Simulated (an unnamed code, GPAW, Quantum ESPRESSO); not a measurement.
# Angle-resolved view of monolayer TlI, part 2 of 6

How far below the vacuum do the levels of monolayer TlI lie, and where along the normal do they sit? Spin–orbit coupling is left out of the bands unless a step names it.

unnamed code, Quantum ESPRESSO 7.5 and GPAW 26.7.0; DFT, LDA, plane-wave PAW, default files, scalar-relativistic (the session's first sound run).

So far, gap on the k-mesh (eV): step 2 (the crystal that the slab is cut from) 2.04.

## Step 4: Layer-resolved bands, DOS and potential

The main run: bands along the zone's path, the projected DOS and the planar potential.

input.yaml reads:

```yaml
crystal:
  lattice:
    - [5.24, 0.0, 0.0]
    - [0.0, 4.57, 0.0]
    - [0.0, 0.0, 18.66928]
  atoms:
    - { symbol: Tl, position: [0.25, 0.0, 0.587569483] }
    - { symbol: I, position: [0.75, 0.5, 0.5796369565] }
    - { symbol: I, position: [0.25, 0.0, 0.4203630435] }
    - { symbol: Tl, position: [0.75, 0.5, 0.412430517] }
kpoints:
  mp_grid: { grid: [6, 6, 1] }
scf:
  occupations: { method: fermi_dirac, width: 0.02 }
  n_extra_bands: 10
hamiltonian:
  xc: lda
  pseudopotentials: { kind: paw }
output:
  forces: true
  write_potential: true
  volumetric_format: []
  efg: { contact_densities: true }
  dos:
    projected: true
    de: 0.05
    e_range: [-30, 12]
    method: { smearing: { sigma: 0.12, scheme: gaussian } }
  eigenstates:
    kpoints:
      - [0.5, 0.0, 0.0]
      - [0.45833333, 0.0, 0.0]
      - [0.41666667, 0.0, 0.0]
      - [0.375, 0.0, 0.0]
      - [0.33333333, 0.0, 0.0]
      - [0.29166667, 0.0, 0.0]
      # [... 40 more points ...]
      - [0.5, 0.08333333, 0.0]
      - [0.5, 0.04166667, 0.0]
    e_range: [-8.0, 6.0]
    unfold:
      supercell_matrix: [[1, 0, 0], [0, 1, 0], [0, 0, 1]]
      layers:
        axis: 3
        edges: [0.198175, 0.461284, 0.538716, 0.548853, 0.801825]
```

Run with:

```sh
$ dft run input.yaml --threads 4 --pin off --max-ram 12288MiB --backend cpu --events-out ev --progress --plain --runs-dir out
```

Numbers of over 12 decimals in the logs are rounded to 6 here.

What it wrote:

```text
[...]
Crystal: 4 atoms, lattice volume = 447.070 Å³
Basis set: ecut = 420 eV, 8789 PW (Γ)
Bands: 40, of which v1, the nominal top of the filled ones, is band 30 counted from 1 (29 counted from 0)
Symmetry: 8 space group operations
[...]
k-points: 16 of 36
[...]
SCF iter   1: F=—  HF=-37006.598414 eV  |F-HF|=—  |Δ(HF+E_count)|=         —  Δρ=2.52e-3  dr2=2.54e-2  ethr=1.77e-3  ⟨swp⟩=9.1  Hψ=3370  notcnv=0  defer=2
[...]
SCF iter   7: F=-37006.589014 eV  HF=-37006.589014 eV  |F-HF|=2.13e-8  |Δ(HF+E_count)|=   1.69e-7  Δρ=2.01e-6  dr2=1.55e-8  ethr=1.67e-10  ⟨swp⟩=18.0  Hψ=5071  notcnv=0
SCF 1 converged in 7 iterations: F = -37006.589014 eV  dr2 = 1.55e-8
[...]
SCF converged after 7 iterations
Free energy (F): -37006.589014 eV
[...]
Internal energy: -37006.589014 eV  (E = F + TS)
E sigma→0 (E₀):  -37006.589014 eV
Fermi energy:    -0.591377 eV
[...]
--- Forces (eV/Å), atoms counted from 1 ---
  atom   1  Tl     0.00000000     0.00000000     0.03960620
  atom   2  I     -0.00000000     0.00000000     0.06973769
  atom   3  I     -0.00000000    -0.00000000    -0.06973769
  atom   4  Tl     0.00000000    -0.00000000    -0.03960620
  max |Σ_I F_I| component: 1.01e-28 eV/Å
[...]
atom   1  Tl V_zz =    -7.847606   η = 0.7168   by run symmetry: allowed
            electrostatic potential = -17120.923383 V   contact ρ = 15225550.298342 e/Å³
  atom   2  I  V_zz =    +5.540471   η = 0.4672   by run symmetry: allowed
            electrostatic potential = -8879.768375 V   contact ρ = 1597658.738203 e/Å³
  atom   3  I  V_zz =    +5.540471   η = 0.4672   by run symmetry: allowed
            electrostatic potential = -8879.768375 V   contact ρ = 1597658.738203 e/Å³
  atom   4  Tl V_zz =    -7.847606   η = 0.7168   by run symmetry: allowed
            electrostatic potential = -17120.923383 V   contact ρ = 15225550.298342 e/Å³
--- Band table (eV; the first three rows and the last of 16) ---
  k-point 0: bands = [... 26 lower, -3.1485, -3.0866, -2.5323, -2.1794, 1.3699, 2.9370, 3.4970, 3.4989, ... 6 higher]
  k-point 1: bands = [... 26 lower, -3.0797, -3.0316, -2.4153, -2.1751, 1.4521, 2.2530, 2.7680, 2.8071, ... 6 higher]
  k-point 2: bands = [... 26 lower, -2.9729, -2.8115, -2.1842, -2.1314, 0.8458, 1.2561, 1.7527, 1.8955, ... 6 higher]
  k-point 15: bands = [... 26 lower, -3.6230, -3.6230, -2.7297, -2.7297, 2.6893, 2.6893, 3.0253, 3.0253, ... 6 higher]
```

Wall time 11 s (4 threads of Intel Xeon Platinum 8488C (Sapphire Rapids), shared host); peak memory 1.1 GiB; 39 s of CPU time.

Numbers from this step:

```yaml
free_energy: -37006.5890 eV
share_of_occupied_states_in_no_projected_shell: 0.0017 of the occupied states in the window
ionisation_potential_upper_face: 5.351 eV
upper_vacuum_level_less_the_lowest_empty_level_kohn_sham_affinity: 3.326 eV
ionisation_potential_lower_face: 5.351 eV
gap_on_the_path: 2.025 eV
```

A(k,E), total over k along the path and E. Zero: valence-band maximum.

Values in eV⁻¹, 12 rows by 16 columns, each cell a mean:
```
0.3 1.1 2.7 4.8 4.6 2.0 0.7 0.1 0.1 0.2 2.0 2.9 3.0 1.8 0.3 0.2
2.6 3.2 2.8 1.4 1.4 3.2 2.1 1.5 1.8 3.2 2.9 3.4 3.2 3.0 3.5 2.8
2.2 2.1 1.3 0.9 0.9 1.4 2.8 2.3 1.9 1.5 1.1 0.1 0.1 0.9 1.9 2.2
0.7 0.2 0.1 0.1 0.1 0.1 0.7 1.8 1.8 0.8 0.1 0.0 0.0 0.1 0.1 0.5
0.1 0.1 0.1 0.1 0.1 0.1 0.1 0.1 0.1 0.1 0.0 0.0 0.0 0.0 0.1 0.1
1.8 1.2 0.3 0.3 0.3 0.3 0.5 1.0 0.8 0.2 0.1 0.1 0.1 0.1 1.0 1.9
2.9 3.3 3.4 3.0 2.7 2.9 3.2 3.6 3.8 3.3 2.1 1.8 1.8 2.6 3.0 2.9
0.8 1.1 1.8 2.3 2.6 2.3 1.9 0.9 1.0 2.1 2.8 2.0 2.1 2.6 1.6 0.8
0.1 0.1 0.1 0.1 0.1 0.1 0.1 0.1 0.1 0.1 0.7 1.8 1.7 0.3 0.1 0.1
0.1 0.1 0.3 0.9 1.0 0.8 0.2 0.1 0.1 0.1 0.4 1.3 1.0 0.2 0.1 0.1
1.7 1.7 1.5 0.9 0.8 1.1 1.7 1.7 1.8 1.7 1.5 0.6 0.9 1.7 1.7 1.7
0.1 0.1 0.0 0.0 0.0 0.0 0.0 0.1 0.1 0.0 0.0 0.0 0.0 0.0 0.1 0.1
```
Columns: k along the path (Å⁻¹) from 0 to 2.57 (not evenly spaced); rows upwards: E (eV) from -6.65 to 5.77.

A(k,E), top over k along the path and E. Zero: valence-band maximum.

Ten even steps from '0' (0.01 eV⁻¹) to '9' (2.15 eV⁻¹), each cell a mean:
```
001225777421000000027868510000
000247778530000000141233462000
136863222665321003756987459631
975221000135445578344101442589
123421111235555531420000014521
542001110001421114100000000045
000000000000035540000000000000
000000000000000000000000000000
000000000000000000000000000000
100000000000000000000000000001
554200000000123310000000000455
555775555555543355421111145235
444545655556689986654444565864
012245444455420025445666535200
000000122100000000254213530000
000000000000000000001443000000
000000000000000000000000000000
000000122100000000000110000000
000134333444321113455444531000
454320000001234442100000024554
000000000000000000000000000000
000000000000000000000000000000
```
Columns: k along the path (Å⁻¹) from 0 to 2.57 (not evenly spaced); rows upwards: E (eV) from -6.65 to 5.77.

A(k,E), middle over k along the path and E. Zero: valence-band maximum.

Ten even steps from '0' (0.00 eV⁻¹) to '9' (1.08 eV⁻¹), each cell a mean:
```
000014555310000000027998300000
000125677420000000131122331000
024542212543220002545776345420
643121000123224455234101442356
113421111234333320320000003410
432000000001310013100000000034
000000000000023330000000000000
000000000000000000000000000000
000000000000000000000000000000
000000000000000000000000000000
332100000000012200000000000233
333444333333332233322111233123
655433323334589986545555556887
123455444555421124322112234211
000000122100000000143112430000
000000000000000000001342000000
000000000000000000000000000000
000000121100000000000010000000
000123333343211112344444430000
444320000001223331000000013443
000000000000000000000000000000
000000000000000000000000000000
```
Columns: k along the path (Å⁻¹) from 0 to 2.57 (not evenly spaced); rows upwards: E (eV) from -6.65 to 5.77.

Peaks of A(k,E) at the labelled points: for each region the eleven nearest the zero at most, each over 6 % of that point's highest, and the highest may be left out; weight and spread sum the levels within three half widths or 0.3 eV, so near peaks share levels. Peaks of the spectral function, the first 40 of 96 rows:

| point | weight on | E (eV) | A (1/eV) | weight near the peak | rms spread of levels (eV) |
| --- | --- | --- | --- | --- | --- |
| X | total | -5.37 | 7.926 | 2 | 0 |
| X | total | -1.45 | 8.096 | 2 | 0 |
| X | total | -0.83 | 8.149 | 2 | 0 |
| X | total | -0.01 | 7.972 | 2 | 0 |
| X | total | 2.73 | 8.03 | 2 | 0 |
| X | total | 3.73 | 8.605 | 4 | 0.143 |
| X | total | 4.01 | 8.567 | 4 | 0.143 |
| X | top | -5.37 | 3.075 | 0.776 | 0 |
| X | top | -1.45 | 2.684 | 0.66 | 0 |
| X | top | -0.83 | 3.326 | 0.819 | 0 |
| X | top | -0.01 | 3.24 | 0.813 | 0 |
| X | top | 2.73 | 3.129 | 0.779 | 0 |
| X | top | 3.73 | 3.448 | 1.615 | 0.143 |
| X | top | 4.01 | 3.482 | 1.615 | 0.143 |
| X | middle | -5.37 | 1.242 | 0.313 | 0 |
| X | middle | -1.45 | 2.167 | 0.542 | 0 |
| X | middle | -0.83 | 0.94 | 0.225 | 0 |
| X | middle | -0.01 | 0.972 | 0.243 | 0 |
| X | middle | 2.73 | 1.274 | 0.318 | 0 |
| X | middle | 3.73 | 1.104 | 0.513 | 0.143 |
| X | middle | 4.01 | 1.097 | 0.513 | 0.143 |
| Γ | total | -4.75 | 4.094 | 1 | 0 |
| Γ | total | -4.33 | 4.108 | 1 | 0 |
| Γ | total | -2.21 | 4.742 | 2 | 0.091 |
| Γ | total | -2.05 | 4.824 | 2 | 0.091 |
| Γ | total | -1.47 | 7.143 | 2 | 0.031 |
| Γ | total | -0.89 | 4.365 | 1 | 0 |
| Γ | total | -0.53 | 4.214 | 1 | 0 |
| Γ | total | 3.01 | 4.031 | 1 | 0 |
| Γ | total | 4.57 | 4.265 | 1 | 0 |
| Γ | total | 5.15 | 10.66 | 4 | 0.07 |
| Γ | total | 5.81 | 8.988 | 3 | 0.062 |
| Γ | top | -4.75 | 1.525 | 0.372 | 0 |
| Γ | top | -4.33 | 1.568 | 0.382 | 0 |
| Γ | top | -2.21 | 1.813 | 0.733 | 0.091 |
| Γ | top | -2.05 | 1.706 | 0.733 | 0.091 |
| Γ | top | -1.47 | 2.953 | 0.831 | 0.031 |
| Γ | top | -0.89 | 1.86 | 0.431 | 0 |
| Γ | top | -0.53 | 1.501 | 0.352 | 0 |
| Γ | top | 3.01 | 1.551 | 0.385 | 0 |

The DOS has structure finer than the step of the table below, so its rows give means over 0.5 eV, whole bins alone (the curve runs from -13.7 to 5.73 eV). Peaks (eV: height): total -11.67: 15.2, -10.07: 79.2; Tl 5d -10.07: 78.5; I 5p -4.97: 1.54, -1.67: 5.61, -1.17: 6.88, -0.47: 5.19; Tl 6s -4.87: 5.29, -0.47: 1.36; I 5s -11.67: 12.9.

The DOS by E, zero at the valence-band maximum; means over each step; values in states/eV/cell:

| E (eV) | total | Tl 5d | I 5p | Tl 6s | I 5s | Tl 6p |
| --- | --- | --- | --- | --- | --- | --- |
| -12.5 | 0 | 0 | 0 | 0 | 3.2e-5 | 0 |
| -12.0 | 2.31 | 0.104 | 0.00312 | 0.0601 | 1.98 | 0.164 |
| -11.5 | 5.69 | 0.385 | 0.00551 | 0.0598 | 4.84 | 0.393 |
| -11.0 | 2.3e-4 | 0 | 0 | 0 | 1.9e-4 | 1.6e-5 |
| -10.5 | 2.15 | 2.14 | 0.00738 | 2.1e-4 | 0.00381 | 8.8e-4 |
| -10.0 | 37.6 | 37.0 | 0.103 | 0.00593 | 0.430 | 0.0359 |
| -9.5 | 0.262 | 0.239 | 7.8e-4 | 2.0e-4 | 0.0214 | 0.00103 |
| -9.0 | 0 | 0 | 0 | 0 | 0 | 0 |
| -8.5 | 0 | 0 | 0 | 0 | 0 | 0 |
| -8.0 | 0 | 0 | 0 | 0 | 0 | 0 |
| -7.5 | 0 | 0 | 0 | 0 | 0 | 0 |
| -7.0 | 0 | 0 | 0 | 0 | 0 | 0 |
| -6.5 | 0 | 0 | 0 | 0 | 0 | 0 |
| -6.0 | 0 | 0 | 1.4e-5 | 3.5e-5 | 0 | 0 |
| -5.5 | 0.710 | 0.00122 | 0.184 | 0.509 | 0.00582 | 0.00878 |
| -5.0 | 5.40 | 0.00784 | 1.18 | 4.03 | 0.0886 | 0.0836 |
| -4.5 | 1.86 | 0.00196 | 0.317 | 1.43 | 0.0783 | 0.0331 |
| -4.0 | 0.0257 | 0 | 0.00287 | 0.0200 | 0.00226 | 5.5e-4 |
| -3.5 | 0 | 0 | 7.6e-6 | 0 | 0 | 0 |
| -3.0 | 0.227 | 4.3e-4 | 0.149 | 2.7e-4 | 2.4e-5 | 0.0758 |
| -2.5 | 1.61 | 0.00509 | 1.10 | 0.0359 | 0.00260 | 0.456 |
| -2.0 | 4.28 | 0.0190 | 3.20 | 0.132 | 0.00788 | 0.896 |
| -1.5 | 6.74 | 0.0351 | 5.65 | 0.108 | 0.0143 | 0.908 |
| -1.0 | 5.58 | 0.0275 | 4.67 | 0.399 | 0.00861 | 0.457 |
| -0.5 | 4.99 | 0.0143 | 3.72 | 0.914 | 0.0101 | 0.300 |
| 0.0 | 0.576 | 0.00137 | 0.409 | 0.131 | 0.00172 | 0.0292 |
| 0.5 | 0.00168 | 0 | 0.00113 | 4.4e-4 | 0 | 9.1e-5 |
| 1.0 | 0 | 0 | 0 | 0 | 0 | 0 |
| 1.5 | 1.1e-4 | 0 | 0 | 0 | 0 | 9.2e-5 |
| 2.0 | 0.207 | 0 | 0.00963 | 2.6e-4 | 0.0165 | 0.172 |
| 2.5 | 1.26 | 5.3e-4 | 0.0612 | 0.0119 | 0.0833 | 1.05 |
| 3.0 | 3.53 | 8.4e-4 | 0.166 | 0.0421 | 0.179 | 3.00 |
| 3.5 | 2.80 | 0.00103 | 0.190 | 0.0154 | 0.0778 | 2.37 |
| 4.0 | 6.25 | 0.00291 | 0.757 | 0.0306 | 0.0784 | 5.03 |
| 4.5 | 4.98 | 0.00197 | 0.834 | 0.0239 | 0.0240 | 3.73 |
| 5.0 | 3.46 | 8.7e-4 | 0.614 | 0.00410 | 0.0111 | 2.41 |

This run's widths, added to any smearing of the DOS itself: Gaussian 0.15 eV, Lorentzian 0.1 eV plus 0.08 an eV of depth. Table of intensity by binding energy, zero at the valence-band maximum; values in % of the maximum within 13 eV:

| binding energy (eV) | 21.2 eV | 60 eV | 150 eV | 1486.7 eV | 5414.7 eV |
| --- | --- | --- | --- | --- | --- |
| -1 | 1.18 | 0.197 | 0.312 | 0.351 | 0.393 |
| 0 | 11.2 | 0.363 | 1.37 | 1.80 | 2.19 |
| 1 | 76.1 | 1.30 | 7.07 | 10.1 | 11.7 |
| 2 | 53.8 | 1.12 | 4.94 | 7.14 | 8.31 |
| 3 | 6.54 | 0.537 | 1.10 | 1.34 | 1.58 |
| 4 | 2.90 | 0.649 | 1.34 | 1.37 | 1.88 |
| 5 | 15.8 | 1.14 | 5.42 | 5.60 | 9.11 |
| 6 | 1.73 | 1.35 | 1.83 | 1.82 | 2.17 |
| 7 | 0.540 | 2.31 | 2.53 | 2.49 | 2.61 |
| 8 | 0.290 | 4.97 | 5.18 | 5.11 | 5.21 |
| 9 | - | 16.9 | 17.2 | 17.1 | 17.2 |
| 10 | - | 97.8 | 97.8 | 97.8 | 97.8 |
| 11 | - | 21.5 | 25.3 | 23.4 | 24.8 |
| 12 | - | 6.94 | 14.6 | 10.9 | 13.7 |
| 13 | - | 2.73 | 4.18 | 3.48 | 4.02 |

Maxima picked by a test of local sharpness, so broad peaks and shoulders can be missing; peaks within 0.45 eV of a curve's cut are left out. Valence peaks, by row:

| photon energy (eV) | binding energy (eV) | height (% of the maximum within 13 eV) | main shell | its share (%) |
| --- | --- | --- | --- | --- |
| 21.2 | 4.949 | 16.22 | I 5p | 79.21 |
| 21.2 | 1.249 | 100 | I 5p | 96.06 |
| 21.2 | 0.5492 | 71.39 | I 5p | 95.91 |
| 60 | 10.05 | 100 | Tl 5d | 99.86 |
| 150 | 10.05 | 100 | Tl 5d | 98.07 |
| 150 | 4.899 | 5.611 | Tl 6s | 58.24 |
| 150 | 1.249 | 8.985 | I 5p | 86.98 |
| 150 | 0.5492 | 7.256 | I 5p | 76.78 |
| 1487 | 10.05 | 100 | Tl 5d | 98.89 |
| 1487 | 4.899 | 5.769 | Tl 6s | 53.49 |
| 1487 | 1.249 | 13.05 | I 5p | 90.26 |
| 1487 | 0.5492 | 10.06 | I 5p | 83.42 |
| 5415 | 10.05 | 100 | Tl 5d | 98.23 |
| 5415 | 4.899 | 9.457 | Tl 6s | 68.22 |
| 5415 | 1.249 | 14.86 | I 5p | 86.46 |
| 5415 | 0.5492 | 12.22 | I 5p | 74.96 |

From the valence-band maximum. Planar mean, electrostatic potential against z:

| z (Å) | planar mean, electrostatic potential (eV) |
| --- | --- |
| 0 | 5.35 |
| 1 | 5.35 |
| 2 | 5.35 |
| 3 | 5.35 |
| 4 | 5.35 |
| 5 | 5.33 |
| 6 | 5.02 |
| 7 | -0.765 |
| 8 | -4.54 |
| 9 | 3.58 |
| 10 | 0.972 |
| 11 | -5.09 |
| 12 | 2.99 |
| 13 | 5.23 |
| 14 | 5.34 |
| 15 | 5.35 |
| 16 | 5.35 |
| 17 | 5.35 |
| 18 | 5.35 |

Broadened DOS, unweighted empty DOS against E, zero at the valence-band maximum; read off at these points:

| E (eV) | broadened DOS, unweighted empty DOS (states/eV/cell) |
| --- | --- |
| -0.97 | 0 |
| -0.77 | 0 |
| -0.67 | 0 |
| -0.47 | 0 |
| -0.27 | 0 |
| -0.17 | 0 |
| 0.03 | 0 |
| 0.23 | 0 |
| 0.33 | 0 |
| 0.53 | 0 |
| 0.63 | 0 |
| 0.83 | 0 |
| 1.03 | 0 |
| 1.13 | 2.5e-5 |
| 1.33 | 6.7e-4 |
| 1.53 | 0.00852 |
| 1.63 | 0.0231 |
| 1.83 | 0.0988 |
| 2.03 | 0.234 |
| 2.13 | 0.324 |
| 2.33 | 0.681 |
| 2.53 | 1.42 |
| 2.63 | 1.87 |
| 2.83 | 2.76 |
| 3.03 | 3.43 |
| 3.13 | 3.54 |
| 3.33 | 3.25 |
| 3.53 | 3.23 |
| 3.63 | 3.69 |
| 3.83 | 5.20 |
| 3.93 | 5.75 |
| 4.03 | 5.94 |
| 4.13 | 5.81 |
| 4.33 | 5.25 |
| 4.43 | 5.06 |
| 4.63 | 4.70 |
| 4.83 | 4.07 |
| 4.93 | 3.73 |
| 5.13 | 3.31 |

The spectra weight each projected shell by its atomic cross section (Dirac–Hartree–Slater) and angular factor, for linear light with the analyser at 0° from the polarisation. Broadening, on top of any smearing of the DOS itself: a Gaussian of 0.15 eV and a Lorentzian of 0.1 eV plus 0.08 times the binding energy (full widths), Fermi edge at 77 K. Each atom is damped by exp[−depth/(λ cos θ)], θ = 30° from the normal, λ from the universal curve. Curves are cut 10 eV under the photon energy, above any shell that the free atom's threshold puts out of reach, or at the lower edge of the window: 9 eV at 21.2 eV, 13.7 eV at 60 eV, 13.7 eV at 150 eV, 13.7 eV at 1486.7 eV and 13.7 eV at 5414.7 eV. Dipole terms alone, which is rough above 3 keV; no background, satellites or final-state effects.

How the area divides among the shells (%):

| shell | 21.2 eV | 60 eV | 150 eV | 1486.7 eV | 5414.7 eV |
| --- | --- | --- | --- | --- | --- |
| Tl 6s | 2.4 | 0.1 | 2.6 | 2.5 | 4.8 |
| Tl 6p | 4.6 | 0.2 | 0.2 | 0.5 | 1.0 |
| Tl 5d | 0.0 | 97.7 | 78.9 | 79.8 | 73.8 |
| I 5s | 0.0 | 0.9 | 10.7 | 5.7 | 8.7 |
| I 5p | 92.9 | 1.1 | 7.6 | 11.5 | 11.6 |

Regions along c: top from 10.2 to 15.0 Å, middle from 8.6 to 10.1 Å. The middle region lies between layers and holds no atom.

States with weight above 0.08 nearest the zero at X of the zone, within the window kept, -5.4 to 5.9 eV (levels that the program groups as degenerate share a row):

| E (eV) | weight, total | weight, top | weight, middle |
| --- | --- | --- | --- |
| -5.38 | 2.00 | 0.78 | 0.31 |
| -1.45 | 2.00 | 0.66 | 0.54 |
| -0.82 | 2.00 | 0.82 | 0.23 |
| 0.00 | 2.00 | 0.81 | 0.24 |
| 2.74 | 2.00 | 0.78 | 0.32 |
| 3.73 | 2.00 | 0.80 | 0.26 |
| 4.02 | 2.00 | 0.81 | 0.26 |

States with weight above 0.08 nearest the zero at Γ of the zone, within the window kept, -5.4 to 5.9 eV (levels that the program groups as degenerate share a row):

| E (eV) | weight, total | weight, top | weight, middle |
| --- | --- | --- | --- |
| -4.74 | 1.00 | 0.37 | 0.19 |
| -4.34 | 1.00 | 0.38 | 0.17 |
| -2.22 | 1.00 | 0.39 | 0.15 |
| -2.04 | 1.00 | 0.34 | 0.25 |
| -1.51 | 1.00 | 0.44 | 0.07 |
| -1.44 | 1.00 | 0.39 | 0.14 |
| -0.89 | 1.00 | 0.43 | 0.07 |
| -0.54 | 1.00 | 0.35 | 0.22 |
| 3.01 | 1.00 | 0.39 | 0.17 |
| 4.58 | 1.00 | 0.36 | 0.11 |

States with weight above 0.08 nearest the zero at Y of the zone, within the window kept, -5.4 to 5.9 eV (levels that the program groups as degenerate share a row):

| E (eV) | weight, total | weight, top | weight, middle |
| --- | --- | --- | --- |
| -5.09 | 2.00 | 0.77 | 0.32 |
| -1.39 | 2.00 | 0.67 | 0.52 |
| -1.21 | 2.00 | 0.82 | 0.23 |
| -0.41 | 2.00 | 0.80 | 0.27 |
| 2.10 | 2.00 | 0.81 | 0.26 |
| 3.15 | 2.00 | 0.82 | 0.25 |
| 3.93 | 2.00 | 0.77 | 0.31 |

States with weight above 0.08 nearest the zero at S of the zone, within the window kept, -5.4 to 5.9 eV (levels that the program groups as degenerate share a row):

| E (eV) | weight, total | weight, top | weight, middle |
| --- | --- | --- | --- |
| -4.53 | 2.00 | 0.76 | 0.35 |
| -2.84 | 2.00 | 0.76 | 0.33 |
| -1.98 | 2.00 | 0.88 | 0.12 |
| -1.09 | 2.00 | 0.69 | 0.49 |
| 4.33 | 2.00 | 0.74 | 0.38 |
| 4.67 | 2.00 | 0.81 | 0.26 |
| 5.63 | 2.00 | 0.67 | 0.56 |

The largest force component on a free atom is 0.070 eV/Å. The relaxation held a dispersion term that this run leaves out, so the two needn't agree; the term doesn't enter the levels.

(Continued in part 3 of 6.)

[Logs are printed without paths, hosts, clocks, repeated set-up lines and the standing remarks that a program may print on its own settings, such as how far it seeks lower states.]

[Hosts, paths, dates, database ids (printed as entryN), source tags and the programs' standing remarks are cut or masked in the printed files.]

[Maps of the electrostatic potential energy from the unnamed code leave out the sawtooth potential of an applied field or a dipole correction, so their vacuum need not be flat; work functions include it.]
